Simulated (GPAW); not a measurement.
# A GW run on In2O3 (R-3c) in GPAW, with inputs changed

Aim: change inputs of a GW run on In2O3 (R-3c) and see what moves.

Main program and level: GPAW 26.7.0; LDA and many-body steps on it, plane waves.

This is a report of a sequence of runs, with most program output left out.

## 1. Starting point

The structure is trigonal, space group R-3c (No. 167). The conventional cell has a = 5.487 Å, b = 5.487 Å, c = 14.510 Å, α = 90.00°, β = 90.00°, γ = 120.00°. Nearest to In lie 6 O at 2.12 to 2.26 Å. O has 4 In at 2.12 to 2.26 Å nearest. Farther neighbours and most contacts between anions are not listed.

Structure file:

```cif
data_structure
_symmetry_space_group_name_H-M 'P 1'
_symmetry_Int_Tables_number 1
_cell_length_a 5.7818
_cell_length_b 5.7818
_cell_length_c 5.7818
_cell_angle_alpha 56.655
_cell_angle_beta 56.655
_cell_angle_gamma 56.655
_cell_volume 126.11
loop_
_atom_site_label
_atom_site_type_symbol
_atom_site_fract_x
_atom_site_fract_y
_atom_site_fract_z
_atom_site_occupancy
In1 In 0.35731 0.35731 0.35731 1
In2 In 0.14269 0.14269 0.14269 1
In3 In 0.64269 0.64269 0.64269 1
In4 In 0.85731 0.85731 0.85731 1
O5 O 0.54800 0.95200 0.25000 1
O6 O 0.25000 0.54800 0.95200 1
O7 O 0.95200 0.25000 0.54800 1
O8 O 0.45200 0.04800 0.75000 1
O9 O 0.75000 0.45200 0.04800 1
O10 O 0.04800 0.75000 0.45200 1
```

The cell and positions come from the Crystallography Open Database and are kept as given unless a step says otherwise. This is not the form that In2O3 usually takes at ambient conditions.

## 2. Base

This step: GPAW 26.7.0; G0W0 on LDA, plane waves, PAW.

G0W0 replaces the xc potential by the self-energy, built once from these orbitals. Only a window of levels is corrected, while the sums run over the empty bands that the input names.

File run.py:

```python
import json
import numpy as np
from gpaw.mpi import world
from gpaw.response.g0w0 import G0W0

gw = G0W0('full.gpw',
    filename='gw',
    kpts=[0],
    bands=(42, 46),
    ecut=65,
    nbands=150,
    integrate_gamma='WS',
    ppa=True)
gw.calculate()
res = {mode: {k: v for k, v in r.items() if k != 'sigma_eskwn'}
       for mode, r in gw.all_results.items()}

if world.rank == 0:
    with open('result.json', 'w') as f:
        json.dump(res, f, default=lambda x: x.tolist())
```

Run with:

```console
$ mpirun -n 4 gpaw python run.py
```

It took 29 s on 4 MPI ranks of Arm Neoverse V2, shared host; peak memory 1.6 GiB; 1.9 min of CPU time.

This step gave:

```
G0W0 gap on the points computed              : 2.327 eV
least direct G0W0 gap on the computed points : 2.327 eV
Z at the valence top                         : 0.7759
Z at the conduction bottom                   : 0.8287
starting gap on the mesh                     : 1.217 eV
k of the valence top                         : 0, 0, 0
k of the conduction bottom                   : 0, 0, 0
```

The gap on the mesh goes from 1.22 eV to 2.33 eV, a correction of +1.11 eV.

## 3. Fewer bands

Edit run.py of step 2 so:

```diff
@@ -10,3 +10,3 @@
     ecut=65,
-    nbands=150,
+    nbands=64,
     integrate_gamma='WS',
```

Run with:

```console
$ mpirun -n 4 gpaw python run.py
```

The job ended after 10 s (4 MPI ranks; peak memory 1.4 GiB; 40 s of CPU time).

This step gave:

- G0W0 gap on the points computed: 2.884 eV
- least direct G0W0 gap on the computed points: 2.884 eV
- Z at the valence top: 0.7543
- Z at the conduction bottom: 0.8233
- starting gap on the mesh: 1.217 eV
- k of the valence top: 0, 0, 0
- k of the conduction bottom: 0, 0, 0

## 4. Wider window of levels

Edit run.py of step 3 so:

```diff
@@ -8,5 +8,5 @@
     kpts=[0],
-    bands=(42, 46),
+    bands=(38, 48),
     ecut=65,
-    nbands=64,
+    nbands=150,
     integrate_gamma='WS',
```

Run with:

```console
$ mpirun -n 4 gpaw python run.py
```

Run time: 32 s. Hardware: 4 MPI ranks; peak memory 1.6 GiB.

This step gave:

| Property | Result |
| --- | --- |
| G0W0 gap on the points computed | 2.327 eV |
| least direct G0W0 gap on the computed points | 2.327 eV |
| starting gap on the mesh | 1.217 eV |
| k of the valence top | 0, 0, 0 |
| k of the conduction bottom | 0, 0, 0 |

Against G0W0 in GPAW (2×2×2 mesh, 150 bands, screening to 65 eV, Godby-Needs plasmon pole), the gap moves by +0.000 eV.

## 5. Fit frequency of the plasmon pole

Edit run.py of step 4 so:

```diff
@@ -8,3 +8,3 @@
     kpts=[0],
-    bands=(38, 48),
+    bands=(42, 46),
     ecut=65,
@@ -12,3 +12,4 @@
     integrate_gamma='WS',
-    ppa=True)
+    ppa=True,
+    E0=5.0)
 gw.calculate()
```

Run with:

```console
$ mpirun -n 4 gpaw python run.py
```

The job ended after 29 s (4 MPI ranks; peak memory 1.6 GiB; 1.9 min of CPU time).

Numbers from this step:

```
G0W0 gap on the points computed              : 2.317 eV
least direct G0W0 gap on the computed points : 2.317 eV
starting gap on the mesh                     : 1.217 eV
k of the valence top                         : 0, 0, 0
k of the conduction bottom                   : 0, 0, 0
```

Against G0W0 in GPAW (2×2×2 mesh, 150 bands, screening to 65 eV, Godby-Needs plasmon pole), the gap moves by −0.010 eV.

## 6. Low response cutoff

Edit run.py of step 5 so:

```diff
@@ -9,7 +9,6 @@
     bands=(42, 46),
-    ecut=65,
+    ecut=30,
     nbands=150,
     integrate_gamma='WS',
-    ppa=True,
-    E0=5.0)
+    ppa=True)
 gw.calculate()
```

Run with:

```console
$ mpirun -n 4 gpaw python run.py
```

Wall time 26 s (4 MPI ranks); peak memory 1.8 GiB.

Numbers from this step:

```
G0W0 gap on the points computed              : 2.449 eV
least direct G0W0 gap on the computed points : 2.449 eV
Z at the valence top                         : 0.7907
Z at the conduction bottom                   : 0.8356
starting gap on the mesh                     : 1.217 eV
k of the valence top                         : 0, 0, 0
k of the conduction bottom                   : 0, 0, 0
```

## 7. No empty band in the sums

Edit run.py of step 6 so:

```diff
@@ -9,4 +9,4 @@
     bands=(42, 46),
-    ecut=30,
-    nbands=150,
+    ecut=65,
+    nbands=44,
     integrate_gamma='WS',
```

Run with:

```console
$ mpirun -n 4 gpaw python run.py
```

It took 5.8 s on 4 MPI ranks; peak memory 1.2 GiB.

The run ended normally, though the input holds a fault or crude settings.

The fault put into this input: no empty band in the sums.

## 8. Response cutoff of 2 eV

Edit run.py of step 7 so:

```diff
@@ -9,4 +9,4 @@
     bands=(42, 46),
-    ecut=65,
-    nbands=44,
+    ecut=2,
+    nbands=64,
     integrate_gamma='WS',
```

Run with:

```console
$ mpirun -n 4 gpaw python run.py
```

Wall time 16 s (4 MPI ranks); peak memory 1.3 GiB.

The run stopped with an error after 16 s.

The program's words: ValueError: zero-size array to reduction operation maximum which has no identity

The fault put into this input: response cutoff of 2 eV.

## 9. The runs together

Times are wall times on 4 MPI ranks of Arm Neoverse V2, shared host, good to a factor of about two.

```csv
run,mesh,bands,screening cutoff (eV),DFT gap (eV),gap on the mesh (eV),direct (eV),time
base,2×2×2,150,65,1.217,2.327,2.327,29 s
fewer bands,2×2×2,64,65,1.217,2.884,2.884,10 s
wider window of levels,2×2×2,150,65,1.217,2.327,2.327,32 s
fit frequency of the plasmon pole,2×2×2,150,65,1.217,2.317,2.317,29 s
low response cutoff,2×2×2,150,30,1.217,2.449,2.449,26 s
```

## 10. Outcome

```
base                              : 2.327 eV
fewer bands                       : 2.884 eV
wider window of levels            : 2.327 eV
fit frequency of the plasmon pole : 2.317 eV
low response cutoff               : 2.449 eV
known limits                      : not at the basis limit; no spin-orbit coupling; coarse k mesh
```

Fewer bands: +0.557 eV against base (keys changed: nbands). Wider window of levels: no change against base (keys changed: bands). Fit frequency of the plasmon pole: −0.010 eV against base (keys changed: E0). Low response cutoff: +0.122 eV against base (keys changed: ecut_chi). Bands and cutoff are finite, so the gap is not at the basis limit. The miss can reach some tenths of an eV and take either sign; the mesh is an error of its own. These stock PAW sets were not made for GW. In the G0W0 runs levels were corrected at 1 k point alone, so a gap called «on the mesh» is the least over those, and an edge elsewhere would be missed. The 2×2×2 mesh is coarse for this cell, which bears on the long-range parts of exchange and screening. The many-body steps are scalar-relativistic: spin-orbit coupling is not in them.

[Paths, hosts, dates, memory and timing lines, banners, echoed tables and standing remarks are left out of the program output.]

[Logs are printed without paths, hosts, clocks, repeated set-up lines and the standing remarks that a program may print on its own settings, such as how far it seeks lower states.]

[Runs of the session that timed out or met a known fault of the program may be left out.]

[Hosts, paths, dates, database ids (printed as entryN), source tags and the programs' standing remarks are cut or masked in the printed files.]
